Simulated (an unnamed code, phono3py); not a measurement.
# Scattering channels in CeO2 (Fm-3m), one at a time, part 2 of 6

Aim: with force constants in hand, see how mesh, solver, isotopes and boundaries change the conductivity of CeO2.

What experiment has found for this phase:
- thermal conductivity 10.8 W/m/K near room temperature (given in “Predicting the lattice thermal conductivity of solids by solving the Boltzmann transport equation: AFLOW - AAPL an automated, accurate and efficient framework”, 2017, arXiv:1611.05481)

The unnamed code and phono3py 4.10.0; DFT r2SCAN, scalar-relativistic, plane waves, PAW (the session's first sound run).

So far, κ at 300 K (W/m/K): step 3 (relaxation-time solution) 12.0; step 5 (isotopes none) 12.0.

### Step 6. Another q-mesh, third order supercell 3×3×3, supercell 6×6×6

Level of this step: DFT r2SCAN, scalar-relativistic, plane waves, PAW; phono3py on the unnamed code's force constants (phono3py).

Only the q-mesh of the transport sums changes.

File phono3py.yaml:

```yaml
phono3py:
  version: "4.10.0"
  frequency_unit_conversion_factor: 15.633302
  symmetry_tolerance: 1.00000e-05

physical_unit:
  atomic_mass: "AMU"
  length: "angstrom"

space_group:
  type: "Fm-3m"
  number: 225
  Hall_symbol: "-F 4 2 3"

primitive_matrix:
- [  1.000000000000000,  0.000000000000000,  0.000000000000000 ]
- [  0.000000000000000,  1.000000000000000,  0.000000000000000 ]
- [  0.000000000000000,  0.000000000000000,  1.000000000000000 ]

supercell_matrix:
- [   3,   0,   0 ]
- [   0,   3,   0 ]
- [   0,   0,   3 ]

# [primitive_cell block left out]
unit_cell:
  lattice:
  - [     0.000000000000000,     2.718707743700000,     2.718707743700000 ] # a
  - [     2.718707743700000,     0.000000000000000,     2.718707743700000 ] # b
  - [     2.718707743700000,     2.718707743700000,     0.000000000000000 ] # c
  points:
  - symbol: Ce # 1
    coordinates: [  0.000000000000000,  0.000000000000000,  0.000000000000000 ]
    mass: 140.116000
    reduced_to: 1
  - symbol: O # 2
    coordinates: [  0.250000000000000,  0.250000000000000,  0.250000000000000 ]
    mass: 15.999000
    reduced_to: 2
  - symbol: O # 3
    coordinates: [  0.750000000000000,  0.750000000000000,  0.750000000000000 ]
    mass: 15.999000
    reduced_to: 3

# [supercell block left out]
phonon_supercell_matrix:
- [   6,   0,   0 ]
- [   0,   6,   0 ]
- [   0,   0,   6 ]

# [phonon_primitive_cell block left out]
# [phonon_supercell block left out]
nac:
  born_effective_charge:
  - # 1 (Ce)
    - [  5.727580120160703,  0.000000000000000,  0.000000000000000 ]
    - [  0.000000000000000,  5.727580120160703,  0.000000000000000 ]
    - [  0.000000000000000,  0.000000000000000,  5.727580120160703 ]
  - # 2 (O)
    - [ -2.863790060080352,  0.000000000000000,  0.000000000000000 ]
    - [  0.000000000000000, -2.863790060080352,  0.000000000000000 ]
    - [  0.000000000000000,  0.000000000000000, -2.863790060080352 ]
  - # 3 (O)
    - [ -2.863790060080352,  0.000000000000000,  0.000000000000000 ]
    - [  0.000000000000000, -2.863790060080352,  0.000000000000000 ]
    - [  0.000000000000000,  0.000000000000000, -2.863790060080352 ]
  dielectric_constant:
    - [  6.927728555990936,  0.000000000000000,  0.000000000000000 ]
    - [  0.000000000000000,  6.927728555990935,  0.000000000000000 ]
    - [  0.000000000000000,  0.000000000000000,  6.927728555990935 ]
  unit_conversion_factor: 14.399645
```

The run is started by

```console
phono3py phono3py.yaml --mesh 5 5 5 --br --isotope --ts 100 300 600
```

The program printed:

```text
[banner, memory and clock lines left out]
Rust backend (phonors) using rayon (8 threads).
Running in phono3py.load mode.
Spglib version 2.8.0
----------------------------- General settings -----------------------------
Run mode: conductivity-RTA
HDF5 data compression filter: gzip
Crystal structure was read from "phono3py.yaml".
Supercell (dim): [3 3 3]
Phonon supercell (dim-fc2): [6 6 6]
Primitive matrix:
  [1. 0. 0.]
  [0. 1. 0.]
  [0. 0. 1.]
Spacegroup: Fm-3m (225)
Use -v option to watch primitive cell, unit cell, and supercell structures.
NAC parameters were read from "phono3py.yaml".
fc3 was read from "fc3.hdf5".
fc2 was read from "fc2.hdf5".
----------------------------- Force constants ------------------------------
Max drift of fc3: 0.00050000 (xxz) 0.00050000 (xxz) 0.00050000 (xzx)
Max drift of fc2: 0.00220000 (zz) 0.00220000 (zz)
--------------------------- Calculation settings ---------------------------
Non-analytical term correction (NAC): True
NAC unit conversion factor:  14.39964
BZ integration: Tetrahedron-method
Temperature:  100.0  300.0  600.0
Cutoff frequency: 0.01
Mesh sampling: [ 5 5 5 ]
Generating grid system ... [ 5 5 5 ]
fc3-r2q-transformation over three atoms: True
========================== Warning ==========================
 Phonon frequency of band index 1 at Gamma is calculated to be 0.082543.
 But this frequency is forced to be zero.
========================== Warning ==========================
 Phonon frequency of band index 2 at Gamma is calculated to be 0.082543.
 But this frequency is forced to be zero.
========================== Warning ==========================
 Phonon frequency of band index 3 at Gamma is calculated to be 0.082543.
 But this frequency is forced to be zero.
--------------------------- Phonon calculations ----------------------------
  PRB 50, 13035(R) (1994), PRB 55, 10355 (1997)
  G-cutoff distance: 1.21, Number of G-points: 307, Lambda: 0.33
Running harmonic phonon calculations...
-------------------- Lattice thermal conductivity (RTA) --------------------
Running heat capacity calculations...
Running velocity calculations...
Running isotope scattering calculations with tetrahedron method...
======================= Grid point 0 (1/10) =======================
q-point: ( 0.00  0.00  0.00)
Boundary mean free path (millimeter): 1000.000
Mass variance parameters: 2.25e-05 3.36e-05 3.36e-05
Number of triplets: 10
Frequency     group velocity (x, y, z)     |gv|
   0.083   (   0.000    0.000    0.000)    0.000
   0.083   (   0.000    0.000    0.000)    0.000
   0.083   (   0.000    0.000    0.000)    0.000
   8.014   (   0.000    0.000    0.000)    0.000
   8.014   (   0.000    0.000    0.000)    0.000
   8.014   (   0.000    0.000    0.000)    0.000
  13.057   (   0.000    0.000    0.000)    0.000
  13.057   (   0.000    0.000    0.000)    0.000
  13.057   (   0.000    0.000    0.000)    0.000
======================= Grid point 1 (2/10) =======================
q-point: ( 0.20  0.00  0.00)
Boundary mean free path (millimeter): 1000.000
Mass variance parameters: 2.25e-05 3.36e-05 3.36e-05
Number of triplets: 19
Frequency     group velocity (x, y, z)     |gv|
   2.211   ( -15.987   15.987   15.987)   27.690
   2.211   ( -15.987   15.987   15.987)   27.690
   3.656   ( -28.800   28.800   28.800)   49.883
   8.385   (  -6.914    6.914    6.914)   11.976
   8.385   (  -6.914    6.914    6.914)   11.976
  12.583   (   8.222   -8.222   -8.222)   14.241
  12.653   (   6.826   -6.826   -6.826)   11.823
[...]
[7 grid points left out]
======================= Grid point 40 (10/10) =======================
q-point: ( 0.60  0.40  0.20)
Boundary mean free path (millimeter): 1000.000
Mass variance parameters: 2.25e-05 3.36e-05 3.36e-05
Number of triplets: 39
Frequency     group velocity (x, y, z)     |gv|
[...]
4.862   (  -0.000   24.378   16.296)   29.323
   6.096   (   0.000   -9.960  -16.463)   19.242
   6.207   (  -0.000  -19.858    6.437)   20.875
   6.765   (  -0.000   12.512  -52.455)   53.927
  10.015   (   0.000   53.808   -7.886)   54.382
  11.595   (  -0.000  -43.274    2.745)   43.361
  13.863   (  -0.000    6.631    5.547)    8.645
  16.814   (   0.000   -6.384    9.138)   11.147
=================== End of collection of collisions ===================
----------- Thermal conductivity (W/m-k) with tetrahedron method -----------
#  T(K)        xx         yy         zz         yz         xz         xy
  100.0      29.322     29.322     29.322      0.000     -0.000     -0.000
  300.0       9.051      9.051      9.051      0.000     -0.000     -0.000
  600.0       4.512      4.512      4.512      0.000     -0.000     -0.000

Thermal conductivity related properties were written into
"kappa-m555.hdf5".
Summary of calculation was written in "phono3py.yaml".
```

Elapsed: 4.7 s, on 8 threads of Arm Neoverse V1, shared host; peak memory 0.17 GiB.

This step gave:

* κ at 300 K: 9.051 W/m/K
* κ xx, yy, zz at 300 K: 9.051, 9.051, 9.051 W/m/K

W/m/K. Kappa, by row:

```tsv
T (K)	xx	yy	zz	yz	xz	xy
100	29.32	29.32	29.32	0	0	0
300	9.051	9.051	9.051	0	0	0
600	4.512	4.512	4.512	0	0	0
```

This mesh is far too coarse for the transport sums: κ at 300 K comes out at 9.05 against 12.0 W/(m K) in the base run.

### Step 7. Another q-mesh, third order supercell 3×3×3, supercell 6×6×6 (run 2)

Only the q-mesh of the transport sums changes.

phono3py.yaml is that of step 6.

The run is started by

```console
phono3py phono3py.yaml --mesh 7 7 7 --br --isotope --ts 100 300 600
```

The program printed:

```text
[banner, memory and clock lines left out]
Rust backend (phonors) using rayon (8 threads).
Running in phono3py.load mode.
Spglib version 2.8.0
----------------------------- General settings -----------------------------
Run mode: conductivity-RTA
HDF5 data compression filter: gzip
Crystal structure was read from "phono3py.yaml".
Supercell (dim): [3 3 3]
Phonon supercell (dim-fc2): [6 6 6]
Primitive matrix:
  [1. 0. 0.]
  [0. 1. 0.]
  [0. 0. 1.]
Spacegroup: Fm-3m (225)
Use -v option to watch primitive cell, unit cell, and supercell structures.
[...]
13.915   (   7.031    7.942    0.000)   10.607
  16.875   (   6.689   -4.890   -0.000)    8.286
=================== End of collection of collisions ===================
----------- Thermal conductivity (W/m-k) with tetrahedron method -----------
#  T(K)        xx         yy         zz         yz         xz         xy
  100.0      35.821     35.821     35.821      0.000     -0.000     -0.000
  300.0      10.550     10.550     10.550      0.000     -0.000     -0.000
  600.0       5.253      5.253      5.253      0.000     -0.000     -0.000

Thermal conductivity related properties were written into
"kappa-m777.hdf5".
Summary of calculation was written in "phono3py.yaml".
```

Wall time 4.9 s (8 threads); peak memory 0.17 GiB.

This mesh is far too coarse for the transport sums: κ at 300 K comes out at 10.6 against 12.0 W/(m K) in the base run.

### Step 8. Another q-mesh, third order supercell 3×3×3, supercell 6×6×6 (run 3)

Only the q-mesh of the transport sums changes.

phono3py.yaml is that of step 7.

The run is started by

```console
phono3py phono3py.yaml --mesh 11 11 11 --br --isotope --ts 100 300 600
```

The program printed:

```text
[banner, memory and clock lines left out]
Rust backend (phonors) using rayon (8 threads).
Running in phono3py.load mode.
Spglib version 2.8.0
----------------------------- General settings -----------------------------
Run mode: conductivity-RTA
HDF5 data compression filter: gzip
Crystal structure was read from "phono3py.yaml".
Supercell (dim): [3 3 3]
Phonon supercell (dim-fc2): [6 6 6]
Primitive matrix:
  [1. 0. 0.]
  [0. 1. 0.]
  [0. 0. 1.]
Spacegroup: Fm-3m (225)
Use -v option to watch primitive cell, unit cell, and supercell structures.
[...]
14.002   (   4.494    4.984    0.000)    6.711
  16.910   (   4.505   -3.099   -0.000)    5.468
=================== End of collection of collisions ===================
----------- Thermal conductivity (W/m-k) with tetrahedron method -----------
#  T(K)        xx         yy         zz         yz         xz         xy
  100.0      39.225     39.225     39.225      0.000     -0.000     -0.000
  300.0      11.429     11.429     11.429      0.000     -0.000     -0.000
  600.0       5.691      5.691      5.691      0.000     -0.000     -0.000

Thermal conductivity related properties were written into
"kappa-m111111.hdf5".
Summary of calculation was written in "phono3py.yaml".
```

Run time: 8.2 s. Hardware: 8 threads; peak memory 0.17 GiB.

W/m/K. Kappa, by row:

```tsv
T (K)	xx	yy	zz	yz	xz	xy
100	39.23	39.23	39.23	0	0	0
300	11.43	11.43	11.43	0	0	0
600	5.691	5.691	5.691	0	0	0
```

κ at 300 K goes from 12.0 in the base run to 11.4 W/(m K).

### Step 9. Another q-mesh, third order supercell 3×3×3, supercell 6×6×6 (run 4)

Only the q-mesh of the transport sums changes.

phono3py.yaml is that of step 8.

The run is started by

```console
phono3py phono3py.yaml --mesh 13 13 13 --br --isotope --ts 100 300 600
```

The program printed:

```text
[banner, memory and clock lines left out]
Rust backend (phonors) using rayon (8 threads).
Running in phono3py.load mode.
Spglib version 2.8.0
----------------------------- General settings -----------------------------
Run mode: conductivity-RTA
HDF5 data compression filter: gzip
Crystal structure was read from "phono3py.yaml".
Supercell (dim): [3 3 3]
Phonon supercell (dim-fc2): [6 6 6]
Primitive matrix:
  [1. 0. 0.]
  [0. 1. 0.]
  [0. 0. 1.]
Spacegroup: Fm-3m (225)
Use -v option to watch primitive cell, unit cell, and supercell structures.
[...]
14.024   (  -0.000    3.380    2.985)    4.509
  16.916   (   0.000   -2.501    3.974)    4.696
=================== End of collection of collisions ===================
----------- Thermal conductivity (W/m-k) with tetrahedron method -----------
#  T(K)        xx         yy         zz         yz         xz         xy
  100.0      39.689     39.689     39.689      0.000     -0.000     -0.000
  300.0      11.567     11.567     11.567      0.000     -0.000     -0.000
  600.0       5.764      5.764      5.764      0.000     -0.000     -0.000

Thermal conductivity related properties were written into
"kappa-m131313.hdf5".
Summary of calculation was written in "phono3py.yaml".
```

The job ended after 14 s (8 threads; peak memory 0.17 GiB).

W/m/K. Kappa, by row:

```tsv
T (K)	xx	yy	zz	yz	xz	xy
100	39.69	39.69	39.69	0	0	0
300	11.57	11.57	11.57	0	0	0
600	5.764	5.764	5.764	0	0	0
```

κ at 300 K goes from 12.0 in the base run to 11.6 W/(m K).

### Step 10. Another q-mesh, third order supercell 3×3×3, supercell 6×6×6 (run 5)

Only the q-mesh of the transport sums changes.

phono3py.yaml is that of step 9.

The run is started by

```console
phono3py phono3py.yaml --mesh 23 23 23 --br --isotope --ts 100 300 600
```

The program printed:

```text
[banner, memory and clock lines left out]
Rust backend (phonors) using rayon (8 threads).
Running in phono3py.load mode.
Spglib version 2.8.0
----------------------------- General settings -----------------------------
Run mode: conductivity-RTA
HDF5 data compression filter: gzip
Crystal structure was read from "phono3py.yaml".
Supercell (dim): [3 3 3]
Phonon supercell (dim-fc2): [6 6 6]
Primitive matrix:
  [1. 0. 0.]
  [0. 1. 0.]
  [0. 0. 1.]
Spacegroup: Fm-3m (225)
Use -v option to watch primitive cell, unit cell, and supercell structures.
[...]
14.046   (   2.068    2.288    0.000)    3.084
  16.929   (   2.230   -1.462   -0.000)    2.667
=================== End of collection of collisions ===================
----------- Thermal conductivity (W/m-k) with tetrahedron method -----------
#  T(K)        xx         yy         zz         yz         xz         xy
  100.0      42.468     42.468     42.468      0.000     -0.000     -0.000
  300.0      12.151     12.151     12.151      0.000     -0.000     -0.000
  600.0       6.050      6.050      6.050      0.000     -0.000     -0.000

Thermal conductivity related properties were written into
"kappa-m232323.hdf5".
Summary of calculation was written in "phono3py.yaml".
```

It took 4.2 min on 8 threads; peak memory 0.2 GiB; 33 min of CPU time.

κ at 300 K goes from 12.0 in the base run to 12.2 W/(m K).

### Step 11. Mesh convergence

This step: DFT r2SCAN, scalar-relativistic, plane waves, PAW (phono3py 4.10.0).

Series, by row:

```tsv
mesh points along each axis	kappa at 100 K (W/m/K)	kappa at 300 K (W/m/K)	kappa at 600 K (W/m/K)	seconds
5	29.32	9.051	4.512	4.68
7	35.82	10.55	5.253	4.93
11	39.23	11.43	5.691	8.18
13	39.69	11.57	5.764	13.65
19	41.8	11.99	5.971	84.56
23	42.47	12.15	6.05	254.1
```

### Step 12. Boundary scattering, third order supercell 3×3×3, supercell 6×6×6

A boundary term v/L is added to each rate, a simple model of grains or a thin sample.

This step: DFT r2SCAN, scalar-relativistic, plane waves, PAW; phono3py on the unnamed code's force constants (phono3py 4.10.0).

phono3py.yaml is that of step 10.

The run is started by

```console
phono3py phono3py.yaml --mesh 19 19 19 --br --isotope --boundary-mfp 0.3 --ts 100 150 200 300 400 500 600 800
```

The program printed:

```text
[banner, memory and clock lines left out]
Rust backend (phonors) using rayon (8 threads).
Running in phono3py.load mode.
Spglib version 2.8.0
----------------------------- General settings -----------------------------
Run mode: conductivity-RTA
HDF5 data compression filter: gzip
Crystal structure was read from "phono3py.yaml".
Supercell (dim): [3 3 3]
Phonon supercell (dim-fc2): [6 6 6]
Primitive matrix:
  [1. 0. 0.]
  [0. 1. 0.]
  [0. 0. 1.]
Spacegroup: Fm-3m (225)
Use -v option to watch primitive cell, unit cell, and supercell structures.
NAC parameters were read from "phono3py.yaml".
fc3 was read from "fc3.hdf5".
fc2 was read from "fc2.hdf5".
----------------------------- Force constants ------------------------------
Max drift of fc3: 0.00050000 (xxz) 0.00050000 (xxz) 0.00050000 (xzx)
Max drift of fc2: 0.00220000 (zz) 0.00220000 (zz)
--------------------------- Calculation settings ---------------------------
Non-analytical term correction (NAC): True
NAC unit conversion factor:  14.39964
BZ integration: Tetrahedron-method
Temperature:  100.0  150.0  200.0  300.0  400.0 ... 800.0
Cutoff frequency: 0.01
Mesh sampling: [ 19 19 19 ]
Generating grid system ... [ 19 19 19 ]
fc3-r2q-transformation over three atoms: True
========================== Warning ==========================
 Phonon frequency of band index 1 at Gamma is calculated to be 0.082543.
 But this frequency is forced to be zero.
========================== Warning ==========================
 Phonon frequency of band index 2 at Gamma is calculated to be 0.082543.
 But this frequency is forced to be zero.
========================== Warning ==========================
 Phonon frequency of band index 3 at Gamma is calculated to be 0.082543.
 But this frequency is forced to be zero.
--------------------------- Phonon calculations ----------------------------
  PRB 50, 13035(R) (1994), PRB 55, 10355 (1997)
  G-cutoff distance: 1.21, Number of G-points: 307, Lambda: 0.33
Running harmonic phonon calculations...
-------------------- Lattice thermal conductivity (RTA) --------------------
Running heat capacity calculations...
Running velocity calculations...
Running isotope scattering calculations with tetrahedron method...
======================= Grid point 0 (1/220) =======================
q-point: ( 0.00  0.00  0.00)
Boundary mean free path (micrometer): 0.30000
Mass variance parameters: 2.25e-05 3.36e-05 3.36e-05
Number of triplets: 220
Frequency     group velocity (x, y, z)     |gv|
   0.083   (   0.000    0.000    0.000)    0.000
   0.083   (   0.000    0.000    0.000)    0.000
   0.083   (   0.000    0.000    0.000)    0.000
   8.014   (   0.000    0.000    0.000)    0.000
   8.014   (   0.000    0.000    0.000)    0.000
   8.014   (   0.000    0.000    0.000)    0.000
  13.057   (   0.000    0.000    0.000)    0.000
  13.057   (   0.000    0.000    0.000)    0.000
  13.057   (   0.000    0.000    0.000)    0.000
======================= Grid point 1 (2/220) =======================
q-point: ( 0.05  0.00  0.00)
Boundary mean free path (micrometer): 0.30000
Mass variance parameters: 2.25e-05 3.36e-05 3.36e-05
Number of triplets: 670
Frequency     group velocity (x, y, z)     |gv|
   0.643   ( -21.481   21.481   21.481)   37.206
   0.643   ( -21.481   21.481   21.481)   37.206
   1.023   ( -34.704   34.704   34.704)   60.109
   8.040   (  -1.793    1.793    1.793)    3.105
   8.040   (  -1.793    1.793    1.793)    3.105
  13.025   (   2.157   -2.157   -2.157)    3.737
  13.025   (   2.157   -2.157   -2.157)    3.737
[...]
[217 grid points left out]
======================= Grid point 1647 (220/220) =======================
q-point: (-0.26  0.47  0.21)
Boundary mean free path (micrometer): 0.30000
Mass variance parameters: 2.25e-05 3.36e-05 3.36e-05
Number of triplets: 1810
Frequency     group velocity (x, y, z)     |gv|
[...]
5.525   (  -3.402   10.783    0.000)   11.307
   5.686   (  -0.606   28.562    0.000)   28.568
   5.756   (   7.949  -18.222   -0.000)   19.881
   6.089   ( -21.322  -19.908   -0.000)   29.171
  10.553   (   1.275   51.013    0.000)   51.029
  11.050   (  -2.712  -47.714   -0.000)   47.790
  14.040   (   2.527    2.796    0.000)    3.769
  16.926   (   2.686   -1.775   -0.000)    3.219
=================== End of collection of collisions ===================
----------- Thermal conductivity (W/m-k) with tetrahedron method -----------
#  T(K)        xx         yy         zz         yz         xz         xy
  100.0      28.036     28.036     28.036      0.000     -0.000     -0.000
  150.0      20.489     20.489     20.489      0.000     -0.000     -0.000
  200.0      16.001     16.001     16.001      0.000     -0.000     -0.000
  300.0      11.076     11.076     11.076      0.000     -0.000     -0.000
  400.0       8.458      8.458      8.458      0.000     -0.000     -0.000
  500.0       6.840      6.840      6.840      0.000     -0.000     -0.000
  600.0       5.741      5.741      5.741      0.000     -0.000     -0.000
  800.0       4.345      4.345      4.345      0.000     -0.000     -0.000

Thermal conductivity related properties were written into
"kappa-m191919.hdf5".
Summary of calculation was written in "phono3py.yaml".
```

Run time: 85 s. Hardware: 8 threads; peak memory 0.17 GiB.

This step gave:

```
κ at 300 K            : 11.08 W/m/K
κ xx, yy, zz at 300 K : 11.08, 11.08, 11.08 W/m/K
```

W/m/K. Kappa, by row:

```tsv
T (K)	xx	yy	zz	yz	xz	xy
100	28.04	28.04	28.04	0	0	0
150	20.49	20.49	20.49	0	0	0
200	16	16	16	0	0	0
300	11.08	11.08	11.08	0	0	0
400	8.458	8.458	8.458	0	0	0
500	6.84	6.84	6.84	0	0	0
600	5.741	5.741	5.741	0	0	0
800	4.345	4.345	4.345	0	0	0
```

κ at 300 K goes from 12.0 in the base run to 11.1 W/(m K).

(Continued in part 3 of 6.)

[Long decimals in the printed logs are rounded to 6 places.]

[Logs are printed without paths, hosts, clocks, repeated set-up lines and the standing remarks that a program may print on its own settings, such as how far it seeks lower states.]

[Hosts, paths, dates, database ids (printed as entryN), source tags and the programs' standing remarks are cut or masked in the printed files.]

[Where the starting crystal was built by hand or by swapping elements, it need not be the compound's stable phase.]

[A step with changed settings may run another functional than the one named; its input shows which.]

[Pressures of single members of a volume series are the stress at the run's cutoff; with an incomplete basis they can lie off −dE/dV of the same runs, and they are not shown converged.]
